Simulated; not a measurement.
## The vacancy V_O in SrO (Fm-3m) at charge −1

Aim: the structure, spin and electronic states of V_O in SrO (Fm-3m) with charge −1. The model is a cell of 54 host atoms with 1 O taken out.

Main program and level: unnamed code; plane-wave PAW DFT, r2SCAN; relaxation and single points of a defect supercell at fixed charge in a uniform background.

## Step 1: Set-up

The cell holds 53 atoms: 27 Sr and 26 O. Its edges and angles: a = 10.782 Å, b = 10.782 Å, c = 10.782 Å, α = 60.0°, β = 60.0°, γ = 60.0°. It derives from SrO (space group Fm-3m). Nearest the centre at fractional (0.667, 0.667, 0.333): Sr27 at 2.54 Å, Sr31 at 2.54 Å, Sr43 at 2.54 Å, Sr33 at 2.54 Å, Sr49 at 2.54 Å, Sr45 at 2.54 Å, O14 at 3.59 Å, O10 at 3.59 Å. The cell carries charge −1.

The host's dielectric constants go in as inputs: 3.86 for the electrons alone, 21.43 with the ions, computed on the host (DFPT, PBEsol, on the r2SCAN cell), and a cell off the functional's own equilibrium shifts the ionic part.

The relaxed host is scaled by −1.5 % along all axes; the dielectric constants are those of the unstrained host.

The cell's shortest repeat is 10.8 Å.

Spin is on, and the cell's moment is fixed at 1 μB.

## Step 2: Relaxing the atoms, r2SCAN

Each atom starts 0.05 Å or so off its site in a random direction: a symmetric start keeps its symmetry, and would miss off-centre moves and Jahn–Teller distortions. Forces are taken at one point at (¼, ¼, ¼). The cell holds 1 electron more than the neutral one, with a uniform background that keeps it neutral on the whole. The electron count is odd, so at least one spin is unpaired; this run locks the moment at 1 μB.

qm1_M1.relax/input.yaml reads:

```yaml
crystal:
  lattice:
    - [0.0, 7.6243018, 7.6243018]
    - [7.6243018, 0.0, 7.6243018]
    - [7.6243018, 7.6243018, 0.0]
  atoms:
    - { symbol: Sr, position: [0.16666667, 0.16666667, 0.16666667] }
    - { symbol: O, position: [0.0, 0.0, 0.0] }
    - { symbol: Sr, position: [0.16666667, 0.16666667, 0.5] }
    - { symbol: O, position: [0.0, 0.0, 0.33333333] }
    - { symbol: Sr, position: [0.16666667, 0.16666667, 0.83333333] }
    - { symbol: O, position: [0.0, 0.0, 0.66666667] }
    - { symbol: Sr, position: [0.16666667, 0.5, 0.16666667] }
    - { symbol: O, position: [0.0, 0.33333333, 0.0] }
    - { symbol: Sr, position: [0.16666667, 0.5, 0.5] }
    - { symbol: O, position: [0.0, 0.33333333, 0.33333333] }
    - { symbol: Sr, position: [0.16666667, 0.5, 0.83333333] }
    - { symbol: O, position: [0.0, 0.33333333, 0.66666667] }
    - { symbol: Sr, position: [0.16666667, 0.83333333, 0.16666667] }
    - { symbol: O, position: [0.0, 0.66666667, 0.0] }
    - { symbol: Sr, position: [0.16666667, 0.83333333, 0.5] }
    - { symbol: O, position: [0.0, 0.66666667, 0.33333333] }
    - { symbol: Sr, position: [0.16666667, 0.83333333, 0.83333333] }
    - { symbol: O, position: [0.0, 0.66666667, 0.66666667] }
    - { symbol: Sr, position: [0.5, 0.16666667, 0.16666667] }
    - { symbol: O, position: [0.33333333, 0.0, 0.0] }
    - { symbol: Sr, position: [0.5, 0.16666667, 0.5] }
    - { symbol: O, position: [0.33333333, 0.0, 0.33333333] }
    - { symbol: Sr, position: [0.5, 0.16666667, 0.83333333] }
    - { symbol: O, position: [0.33333333, 0.0, 0.66666667] }
    - { symbol: Sr, position: [0.5, 0.5, 0.16666667] }
    - { symbol: O, position: [0.33333333, 0.33333333, 0.0] }
    - { symbol: Sr, position: [0.5, 0.5, 0.5] }
    - { symbol: O, position: [0.33333333, 0.33333333, 0.33333333] }
    - { symbol: Sr, position: [0.5, 0.5, 0.83333333] }
    - { symbol: O, position: [0.33333333, 0.33333333, 0.66666667] }
    - { symbol: Sr, position: [0.5, 0.83333333, 0.16666667] }
    - { symbol: O, position: [0.33333333, 0.66666667, 0.0] }
    - { symbol: Sr, position: [0.5, 0.83333333, 0.5] }
    - { symbol: O, position: [0.33333333, 0.66666667, 0.33333333] }
    - { symbol: Sr, position: [0.5, 0.83333333, 0.83333333] }
    - { symbol: O, position: [0.33333333, 0.66666667, 0.66666667] }
    - { symbol: Sr, position: [0.83333333, 0.16666667, 0.16666667] }
    - { symbol: O, position: [0.66666667, 0.0, 0.0] }
    - { symbol: Sr, position: [0.83333333, 0.16666667, 0.5] }
    - { symbol: O, position: [0.66666667, 0.0, 0.33333333] }
    - { symbol: Sr, position: [0.83333333, 0.16666667, 0.83333333] }
    - { symbol: O, position: [0.66666667, 0.0, 0.66666667] }
    - { symbol: Sr, position: [0.83333333, 0.5, 0.16666667] }
    - { symbol: O, position: [0.66666667, 0.33333333, 0.0] }
    - { symbol: Sr, position: [0.83333333, 0.5, 0.5] }
    - { symbol: O, position: [0.66666667, 0.33333333, 0.33333333] }
    - { symbol: Sr, position: [0.83333333, 0.5, 0.83333333] }
    - { symbol: O, position: [0.66666667, 0.33333333, 0.66666667] }
    - { symbol: Sr, position: [0.83333333, 0.83333333, 0.16666667] }
    - { symbol: O, position: [0.66666667, 0.66666667, 0.0] }
    - { symbol: Sr, position: [0.83333333, 0.83333333, 0.5] }
    - { symbol: Sr, position: [0.83333333, 0.83333333, 0.83333333] }
    - { symbol: O, position: [0.66666667, 0.66666667, 0.66666667] }
  host:
    repeats: [3, 3, 3]
    atoms:
      - { symbol: Sr, position: [0.5, 0.5, 0.5] }
      - { symbol: O, position: [0.0, 0.0, 0.0] }
total_charge: -1
basis:
  ecutwfc: 500
  xc_grid: 2
hamiltonian:
  xc: r2scan
  pseudopotentials: { kind: paw, paw: { folder: soft_1 } }
kpoints:
  mp_grid: { grid: [1, 1, 1], shift: [0.25, 0.25, 0.25] }
magnetization:
  spin_polarized: true
  initial_magnetization: 1
  spin_locking: { lock_magnetization: hard }
scf:
  occupations: { method: fixed }
  max_iter: 60
output:
  forces: true
  charged_corrections:
    epsilon: 3.86
    static_epsilon: 21.43
    defect_position: [0.666667, 0.666667, 0.333333]
relax:
  f_tol: 0.02
  max_steps: 80
  random_displacement: { amplitude: 0.05, seed: 9100 }
checkpoint:
  write: "../qm1_M1.relax.run"
  compress: false
  write_wavefunctions: true
  write_every: 100000
```

Run with:

```sh
$ dft run input.yaml --threads 4 --pin off --max-ram 15073MiB --backend cpu --events-out ev --progress --plain --runs-dir out
```

Numbers of over 12 decimals in the logs are rounded to 6 here.

What it wrote:

```text
[... repeated set-up lines and file paths are left out, and long positions are rounded to six places ...]
Warning: This run holds its total moment fixed (magnetization.spin_locking.lock_magnetization: hard) and mixes its density by anderson or broyden (scf.mixing.algorithm, typed or taken by auto). [...]
Engine: dft, aarch64-unknown-linux-gnu
Pseudopotentials: kind: paw
Pseudopotential: Sr, paw, valence charge 10, recommended cutoff 500 eV (meta_gga), soft_1/Sr.paw
Pseudopotential: O, paw, valence charge 6, recommended cutoff 500 eV (meta_gga), soft_1/O.paw
Functional definition: r2SCAN
  parameter k0 = 0.174
  parameter k1 = 0.065
  parameter a1 = 4.9479
  exchange = r2scan_x(k0 = k0, k1 = k1, a1 = a1)
  correlation = r2scan_c
Crystal: 53 atoms, lattice volume = 886.401 Å³
Basis set: ecut = 500 eV, 22419 PW (Γ), exchange–correlation on 160×160×160 points (8 copies of the dense FFT grid, shifted against one another)
Bands: 267, of which v1, the nominal top of the filled ones, is band 214 counted from 1 (213 counted from 0)
Symmetry: 1 space group operations
k-points: 1
Non-local potential: Sr, projectors of the file, l = 0: 3, l = 1: 2, l = 2: 2
Non-local potential: O, projectors of the file, l = 0: 2, l = 1: 2, l = 2: 1
PAW form: soft (Blöchl's): semilocal exchange-correlation on the pseudo side does not see the compensation charge
PAW frozen core: Sr, regenerated for the run's functional (the file was generated under x = pbe(κ = 0.804, μ = 0.219515), c = pbe(β = 0.066725))
PAW frozen core: O, regenerated for the run's functional (the file was generated under x = pbe(κ = 0.804, μ = 0.219515), c = pbe(β = 0.066725))
PAW one-centre angular grid: Sr, 302 points (default); XC on 160 Gauss nodes
PAW one-centre angular grid: O, 302 points (default); XC on 160 Gauss nodes
Initial density: superposition of atomic densities (chi_scale 0.1, normalization cell, long waves kept (reshape's long-wave potential 0.32 eV rms))
Starting moments: Σ|m| = 1 μB on 53 of 53 sites
Initial wavefunctions: pseudopotential atomic-orbital guess
Functional: x = r2scan, c = r2scan; τ floored in thin density (d = 2e-4 eV/Å³)
SCF iter   1: F=—  HF=-110846.597792 eV  |F-HF|=—  |Δ(HF+E_count)|=         —  Δρ=4.02e-2 (↑4.02e-2 ↓3.94e-2)  dr2=5.14e1  dr2_τ=4.95e-1  dr2_m=1.37e-2  M=1.000 μB ∫|m|=1.008 μB  β_m=1.20  ethr=3.10e-3  ⟨swp⟩=13.0  Hψ=3776  notcnv=0  defer=98
preconditioner: auto → Resta (q_TF=auto, 2.416 Å⁻¹)  ε∞=3.2  [insulator: Δε(μ)=0.039 eV  Ē_g=16.064 eV  n_scr=180 (ndim 8)  ℏωp=24.1 eV  f_vac=0.000  ε∞_Penn≈3.2]
spin=Collinear: Resta preconditioning applied to the charge; magnetization (m = ρ↑ − ρ↓) channel mixes plain (no charge-response kernel on spin).
SCF iter   2: F=—  HF=-110842.636815 eV  |F-HF|=—  |Δ(HF+E_count)|=    3.96e0  Δρ=1.57e-2 (↑1.57e-2 ↓1.57e-2)  dr2=1.05e1  dr2_τ=1.88e-1  dr2_m=1.13e-3  M=1.000 μB ∫|m|=1.101 μB  β_m=1.20  ethr=3.10e-3  ⟨swp⟩=5.0  Hψ=954  notcnv=0  defer=103  κ⁻¹=1.0e0(r=1)
SCF iter   3: F=—  HF=-110843.014503 eV  |F-HF|=—  |Δ(HF+E_count)|=   3.78e-1  Δρ=9.85e-3 (↑9.83e-3 ↓9.85e-3)  dr2=4.42e0  dr2_τ=3.33e-2  dr2_m=5.46e-4  M=1.000 μB ∫|m|=1.160 μB  β_m=1.20  ethr=2.45e-3  ⟨swp⟩=5.0  Hψ=609  notcnv=0  defer=101  κ⁻¹=3.5e-2(r=2)
SCF iter   4: F=—  HF=-110844.335658 eV  |F-HF|=—  |Δ(HF+E_count)|=    1.32e0  Δρ=3.88e-3 (↑3.88e-3 ↓3.86e-3)  dr2=6.43e-1  dr2_τ=4.73e-3  dr2_m=4.05e-4  M=1.000 μB ∫|m|=1.215 μB  β_m=1.20  ethr=1.04e-3  ⟨swp⟩=7.5  Hψ=1661  notcnv=0  defer=101  κ⁻¹=7.3e-3(r=3)
SCF iter   5: F=—  HF=-110844.424411 eV  |F-HF|=—  |Δ(HF+E_count)|=   8.88e-2  Δρ=2.05e-3 (↑2.05e-3 ↓2.05e-3)  dr2=1.37e-1  dr2_τ=1.47e-3  dr2_m=1.22e-4  M=1.000 μB ∫|m|=1.205 μB  β_m=1.20  ethr=1.51e-4  ⟨swp⟩=4.0  Hψ=967  notcnv=0  defer=102  κ⁻¹=9.4e-4(r=4)
SCF iter   6: F=—  HF=-110844.449063 eV  |F-HF|=—  |Δ(HF+E_count)|=   2.47e-2  Δρ=6.96e-4 (↑6.91e-4 ↓6.96e-4)  dr2=1.29e-2  dr2_τ=2.47e-4  dr2_m=9.47e-5  M=1.000 μB ∫|m|=1.182 μB  β_m=1.20  ethr=3.20e-5  ⟨swp⟩=5.5  Hψ=786  notcnv=0  defer=103  κ⁻¹=1.6e-4(r=5)
SCF iter   7: F=—  HF=-110844.454327 eV  |F-HF|=—  |Δ(HF+E_count)|=   5.26e-3  Δρ=3.30e-4 (↑3.16e-4 ↓3.30e-4)  dr2=3.31e-3  dr2_τ=4.62e-5  dr2_m=1.31e-5  M=1.000 μB ∫|m|=1.180 μB  β_m=1.20  ethr=3.01e-6  ⟨swp⟩=4.0  Hψ=698  notcnv=0  defer=103  κ⁻¹=4.1e-5(r=6)
SCF iter   8: F=—  HF=-110844.457212 eV  |F-HF|=—  |Δ(HF+E_count)|=   2.89e-3  Δρ=1.31e-4 (↑1.22e-4 ↓1.31e-4)  dr2=3.71e-4  dr2_τ=8.12e-6  dr2_m=7.74e-6  M=1.000 μB ∫|m|=1.179 μB  β_m=1.20  ethr=7.74e-7  ⟨swp⟩=3.5  Hψ=862  notcnv=0  defer=103  κ⁻¹=1.2e-5(r=7)
SCF iter   9: F=—  HF=-110844.457419 eV  |F-HF|=—  |Δ(HF+E_count)|=   2.06e-4  Δρ=6.11e-5 (↑5.88e-5 ↓6.11e-5)  dr2=7.75e-5  dr2_τ=1.51e-6  dr2_m=1.07e-6  M=1.000 μB ∫|m|=1.178 μB  β_m=1.20  ethr=8.70e-8  ⟨swp⟩=4.0  Hψ=824  notcnv=0  defer=103  κ⁻¹=1.5e-6(r=8)
SCF iter  10: F=—  HF=-110844.457457 eV  |F-HF|=—  |Δ(HF+E_count)|=   3.79e-5  Δρ=3.19e-5 (↑3.19e-5 ↓3.10e-5)  dr2=2.02e-5  dr2_τ=4.13e-7  dr2_m=4.16e-7  M=1.000 μB ∫|m|=1.177 μB  β_m=1.20  ethr=1.82e-8  ⟨swp⟩=3.0  Hψ=765  notcnv=0  defer=103  κ⁻¹=2.8e-6(r=8)
SCF iter  11: F=—  HF=-110844.457468 eV  |F-HF|=—  |Δ(HF+E_count)|=   1.12e-5  Δρ=1.77e-5 (↑1.77e-5 ↓1.45e-5)  dr2=8.25e-6  dr2_τ=9.69e-8  dr2_m=1.94e-7  M=1.000 μB ∫|m|=1.177 μB  β_m=1.20  ethr=2.34e-9  ⟨swp⟩=7.5  Hψ=1645  notcnv=0  κ⁻¹=8.1e-7(r=8)
SCF iter  12: F=-110844.457470 eV  HF=-110844.457470 eV  |F-HF|=2.41e-7  |Δ(HF+E_count)|=   1.86e-6  Δρ=1.19e-5 (↑1.19e-5 ↓1.03e-5)  dr2=4.82e-6  dr2_τ=4.38e-8  dr2_m=3.49e-8  M=1.000 μB ∫|m|=1.177 μB  ethr=1.93e-9  ⟨swp⟩=6.0  Hψ=1405  notcnv=0
SCF 1 converged in 12 iterations: F = -110844.457470 eV  dr2 = 4.82e-6
  greatest PAW one-centre occupation: 0.989 electrons in one spin orbital (limit 2), on the Sr atom at site 32 (counted from 0), in its partial waves of l = 0
relax step   1: F+E_penalty+E_count = -110844.45747017 eV  Δ(F+E_penalty+E_count) = +0.000e0 eV  max|allowed force component| = 1.004e0 eV/Å  Δτ_max = 0.0000 Å  (12 SCF iters, dr2 threshold 1.00e-5 eV, accepted)
[... the SCF cycles and remarks between the steps are left out from here to the last step ...]
relax step   2: F+E_penalty+E_count = -110844.76361476 eV  Δ(F+E_penalty+E_count) = -3.061e-1 eV  max|allowed force component| = 9.315e-1 eV/Å  Δτ_max = 0.1987 Å  (9 SCF iters, dr2 threshold 6.30e-5 eV, accepted)
relax step   3: F+E_penalty+E_count = -110845.04151103 eV  Δ(F+E_penalty+E_count) = -2.779e-1 eV  max|allowed force component| = 5.523e-2 eV/Å  Δτ_max = 0.0938 Å  (7 SCF iters, dr2 threshold 5.42e-5 eV, accepted)
[...]
SCF iter   7: F=—  HF=-110845.044286 eV  |F-HF|=—  |Δ(HF+E_count)|=   3.52e-7  Δρ=7.10e-6 (↑7.10e-6 ↓6.92e-6)  dr2=1.45e-6  dr2_τ=1.14e-8  dr2_m=6.28e-8  M=1.000 μB ∫|m|=1.165 μB  β_m=1.20  ethr=1.31e-9  ⟨swp⟩=2.0  Hψ=677  notcnv=0  defer=96  κ⁻¹=2.6e-4(r=6)
SCF iter   8: F=—  HF=-110845.044287 eV  |F-HF|=—  |Δ(HF+E_count)|=   8.40e-7  Δρ=3.43e-6 (↑3.43e-6 ↓3.16e-6)  dr2=3.80e-7  dr2_τ=4.73e-9  dr2_m=1.58e-8  M=1.000 μB ∫|m|=1.165 μB  β_m=1.20  ethr=3.39e-10  ⟨swp⟩=2.5  Hψ=786  notcnv=0  defer=96  κ⁻¹=9.4e-5(r=7)
SCF iter   9: F=—  HF=-110845.044287 eV  |F-HF|=—  |Δ(HF+E_count)|=   1.79e-7  Δρ=2.23e-6 (↑2.23e-6 ↓1.82e-6)  dr2=9.70e-8  dr2_τ=1.72e-9  dr2_m=4.38e-9  M=1.000 μB ∫|m|=1.165 μB  β_m=1.20  ethr=2.34e-11  ⟨swp⟩=3.0  Hψ=1996  notcnv=0  κ⁻¹=1.2e-5(r=8)
SCF iter  10: F=—  HF=-110845.044287 eV  |F-HF|=—  |Δ(HF+E_count)|=   3.85e-8  Δρ=1.42e-6 (↑1.42e-6 ↓1.28e-6)  dr2=4.48e-8  dr2_τ=6.97e-10  dr2_m=7.54e-10  M=1.000 μB ∫|m|=1.165 μB  β_m=1.20  ethr=2.27e-11  ⟨swp⟩=5.0  Hψ=1402  notcnv=0  κ⁻¹=1.2e-5(r=8)
SCF iter  11: F=—  HF=-110845.044288 eV  |F-HF|=—  |Δ(HF+E_count)|=   2.47e-8  Δρ=8.04e-7 (↑8.04e-7 ↓5.75e-7)  dr2=1.77e-8  dr2_τ=1.61e-10  dr2_m=7.05e-10  M=1.000 μB ∫|m|=1.165 μB  β_m=1.20  ethr=1.05e-11  ⟨swp⟩=4.0  Hψ=1346  notcnv=0  κ⁻¹=3.9e-6(r=8)
SCF iter  12: F=-110845.044288 eV  HF=-110845.044288 eV  |F-HF|=4.80e-10  |Δ(HF+E_count)|=   3.19e-9  Δρ=2.48e-7 (↑2.48e-7 ↓2.38e-7)  dr2=2.26e-9  dr2_τ=1.85e-11  dr2_m=3.76e-11  M=1.000 μB ∫|m|=1.165 μB  ethr=4.14e-12  ⟨swp⟩=4.0  Hψ=1372  notcnv=0
SCF 16 converged in 12 iterations: F = -110845.044288 eV  dr2 = 2.26e-9
relax step  16: F+E_penalty+E_count = -110845.04428751 eV  Δ(F+E_penalty+E_count) = -8.202e-5 eV  max|allowed force component| = 1.189e-2 eV/Å  Δτ_max = 0.0046 Å  (12 SCF iters, accepted)
NSCF: frozen V_eff on 1 k-points
the band table was solved once a step of the walk had ended and its energy, with any forces and stress, was formed, with the checks that follow a solve (2811 applications of the Hamiltonian). They found nothing against the state; [...]
iter 1 solved again at ethr=1.00e-12 eV; its pass at ethr=3.10e-3 eV (dr2=2.35e-9 eV) is discarded
SCF iter   1: F=—  HF=-110845.044288 eV  |F-HF|=—  |Δ(HF+E_count)|=         —  Δρ=2.48e-7 (↑2.48e-7 ↓2.38e-7)  dr2=2.24e-9  dr2_τ=1.85e-11  dr2_m=3.77e-11  M=1.000 μB ∫|m|=1.165 μB  β_m=1.20  ethr=1.00e-12  ⟨swp⟩=2.0  Hψ=1909  notcnv=0
SCF iter   2: F=-110845.044288 eV  HF=-110845.044288 eV  |F-HF|=1.02e-10  |Δ(HF+E_count)|=  2.91e-10  Δρ=1.97e-7 (↑1.97e-7 ↓1.77e-7)  dr2=1.47e-9  dr2_τ=8.84e-12  dr2_m=5.76e-12  M=1.000 μB ∫|m|=1.165 μB  ethr=1.00e-12  ⟨swp⟩=2.0  Hψ=913  notcnv=0
SCF 17 converged in 2 iterations: F = -110845.044288 eV  dr2 = 1.47e-9
NSCF: frozen V_eff on 1 k-points
the band table was solved once a step of the walk had ended and its energy, with any forces and stress, was formed, with the checks that follow a solve (1896 applications of the Hamiltonian). They found nothing against the state; [...]
SCF converged after 2 iterations
Stability not checked: this state was not tested for a lower state beside it, because the mixer in use, unlike msr1, does not test its closes by its own steps (another_mixer; see scf.mixing.algorithm and scf.lower_state_search)
Magnetization: 1.0000 μB (214.0000 up, 213.0000 down)
Absolute magnetization: 1.1581 μB (∫|ρ↑−ρ↓|, with the PAW one-centre terms)
Spin contamination: 0.0005 ħ² per cell (⟨S²⟩ above its minimum at these occupations)
Per-site moments (μB) at R_I (Å): [(0.00983231, 1.043411), (-0.00109396, 1.027256), (0.00974632, 1.043264), [... 50 left out ...]
Free energy (F): -110845.044288 eV
Harris-Foulkes:  -110845.044288 eV  (|F-HF|=1.02e-10)
Internal energy: -110845.044288 eV  (E = F + TS)
E sigma→0 (E₀):  -110845.044288 eV
Fermi energy:    12.110141 (↑ 12.110141, ↓ 11.177875) eV
--- Per-component energies (eV) ---
  E_band       = -1711.849678
  E_kinetic    = 10847.832981
  E_local      = -23541.596333  (includes V_loc(G=0)·N_el)
  E_nonlocal   = 7632.391518
  E_hartree    = 6321.545824
  E_xc         = -6379.351580
  E_vxc        = -7373.525708  (∫ρ·V_xc dr)
  E_paw        = -77500.990361  (= ΣΔE_a)
  E_vpaw       = -2339.208678  (= ΣTr[D̂ρ^β])
  E_aug_tail   = 0.007060  (compensation charges beyond the density's cutoff)
  E_vtau       = 419.157806  (kinetic-family band-sum trace: ∫τ·v_τ [+ j·A + Jᵃ·Aᵃ] dr)
  E_ewald      = -28220.109950
  E_core_change = -4.773447  (= ΣΔE_core)
  E_smearing   = -0.000000  (= −TS)
  E_closure    = 0.000000  (closes the sum)
  E_deformation_potential = -19.332119  (in the stress; not in F)
  Σ components = -110845.044288   (vs F -110845.044288, Δ=0.00e0)
--- Forces (eV/Å), atoms counted from 1 ---
  atom   1  Sr     0.00090435     0.00460924    -0.00289037
  atom   2  O      0.00257092     0.00065401    -0.00481555
  [... 7 atoms left out ...]
  atom  10  O     -0.01189858    -0.00078055     0.00417060
  [... 3 atoms left out ...]
  atom  14  O     -0.00049121    -0.00049479    -0.00320153
  [... 1 atom left out ...]
  atom  16  O     -0.00670220    -0.00102104     0.00685929
  [... 10 atoms left out ...]
  atom  27  Sr    -0.00503780     0.00332083    -0.00070687
  [... 3 atoms left out ...]
  atom  31  Sr    -0.00052798    -0.00762873     0.00963407
  [... 1 atom left out ...]
  atom  33  Sr    -0.01009746     0.00213862    -0.00162599
  [... 9 atoms left out ...]
  atom  43  Sr     0.01114168     0.00114240    -0.00175715
  [... 1 atom left out ...]
  atom  45  Sr     0.00279755     0.00338815    -0.00094945
  [... 3 atoms left out ...]
  atom  49  Sr    -0.00008373    -0.00108680     0.00155230
  [... 3 atoms left out ...]
  atom  53  O      0.00333622    -0.00521103    -0.00199987
  max |Σ_I F_I| component: 6.31e-4 eV/Å
--- Charged-cell corrections in eV (Makov–Payne, q = -1.000 e, ε = 21.430) ---
  F (periodic)     = -110845.044288  (uncorrected; the corrections below are reported, never added to it)
  E_corr1          = +0.101017  (monopole, q²α_M/2εL)
  F Makov-Payne    = -110844.943270  (F + E_corr1; no measured alignment; for a localised charge, not one spread in a band: unchecked)
  no potential alignment in this run, which stands beside a crystal: run the host's input off dft write-host-input, and read the two finished runs by dft place-levels (neither reads a slab, a wire or a sheet, whose cell leaves a vacuum)
--- Band table (eV) ---
  k-point 0 ↑: bands = ["-25.2864", "-25.2198", "-25.2047", "-25.1919", [... 259 left out ...] "16.2390", "16.2663", "16.2708", "16.3465"]
  k-point 0 ↓: bands = ["-25.2749", "-25.2086", "-25.1932", "-25.1808", [... 259 left out ...] "16.2637", "16.2975", "16.3007", "16.3742"]
--- Relaxed structure (16 steps of the walk, 13 accepted, 0 SCFs on fresh bases) ---
  F+E_penalty+E_count = -110845.04428751 eV   max|allowed force component| = 1.189e-2 eV/Å
  atoms:
    - { symbol: Sr, position: [0.166977, 0.165630, 0.166942] }
    - { symbol: O, position: [0.000451, 0.000301, -0.001196] }
    [... 7 atoms left out ...]
    - { symbol: O, position: [0.000460, 0.331850, 0.333751] }
    [... 3 atoms left out ...]
    - { symbol: O, position: [0.000810, 0.666302, -0.001059] }
    [... 1 atom left out ...]
    - { symbol: O, position: [0.000102, 0.665986, 0.334218] }
    [... 10 atoms left out ...]
    - { symbol: Sr, position: [0.496186, 0.495163, 0.503710] }
    [... 3 atoms left out ...]
    - { symbol: Sr, position: [0.495642, 0.836169, 0.163338] }
    [... 1 atom left out ...]
    - { symbol: Sr, position: [0.495777, 0.837480, 0.503954] }
    [... 9 atoms left out ...]
    - { symbol: Sr, position: [0.837683, 0.495383, 0.161795] }
    [... 1 atom left out ...]
    - { symbol: Sr, position: [0.837013, 0.495793, 0.504020] }
    [... 3 atoms left out ...]
    - { symbol: Sr, position: [0.837895, 0.836232, 0.162862] }
    [... 3 atoms left out ...]
    - { symbol: O, position: [0.666845, 0.666553, 0.667026] }
```

Elapsed: 11 min, on 4 threads of Arm Neoverse V2, shared host; peak memory 3.6 GiB.

The steps of the relaxation:

```csv
step,energy less that of the first step (eV),largest force component (eV/Å)
1,0.0000,1.0039
2,-0.3061,0.9315
3,-0.5840,0.0552
4,-0.5852,0.0380
5,-0.5647,0.1778
6,-0.5864,0.0083
7,-0.5866,0.0053
8,-0.5866,0.0027
9,-0.5866,0.0023
10,-0.5867,0.0018
11,-0.5867,0.0033
12,-0.5852,0.0374
13,-0.5867,0.0036
14,-0.2653,0.5260
15,-0.5867,0.0038
16,-0.5868,0.0119
```

Relaxation steps 5, 12, 14 were tried and not accepted.

The atoms that moved most (Å, from the sites as typed, ahead of the random displacement, the mean shift of all atoms taken out):

```csv
atom,dx,dy,dz,length
Sr33,0.067,-0.002,0.004,0.067
Sr43,-0.067,-0.004,0.002,0.067
Sr27,-0.003,-0.001,-0.062,0.062
Sr49,-0.002,0.006,0.061,0.062
Sr45,0.004,0.059,0.000,0.059
Sr31,0.002,-0.058,-0.007,0.059
O24,0.013,0.000,-0.008,0.015
O8,-0.012,0.006,0.001,0.013
```

The largest force component ends at 0.0119 eV/Å, within the tolerance of 0.02 eV/Å. The energy fell by 0.59 eV, counted from the randomly displaced start.

Neighbours of the ideal centre at the end:

```csv
atom,distance (Å)
Sr49,2.598
Sr31,2.600
Sr45,2.600
Sr33,2.603
Sr27,2.607
Sr43,2.614
O38,3.596
O40,3.596
O16,3.596
O53,3.598
O22,3.599
O48,3.600
O34,3.604
O14,3.604
O36,3.604
O10,3.605
```

[end of part 1 of 2]

[Logs are printed without paths, hosts, clocks, repeated set-up lines and the standing remarks that a program may print on its own settings, such as how far it seeks lower states.]

[Hosts, paths, dates, database ids (printed as entryN), source tags and the programs' standing remarks are cut or masked in the printed files.]

[A defect's name tells the site on which it was built; relaxed atoms can leave that site.]

[For some hosts the program warned that the k-mesh of the response run may be too coarse for force constants and the static dielectric constant; such warnings are not shown here.]
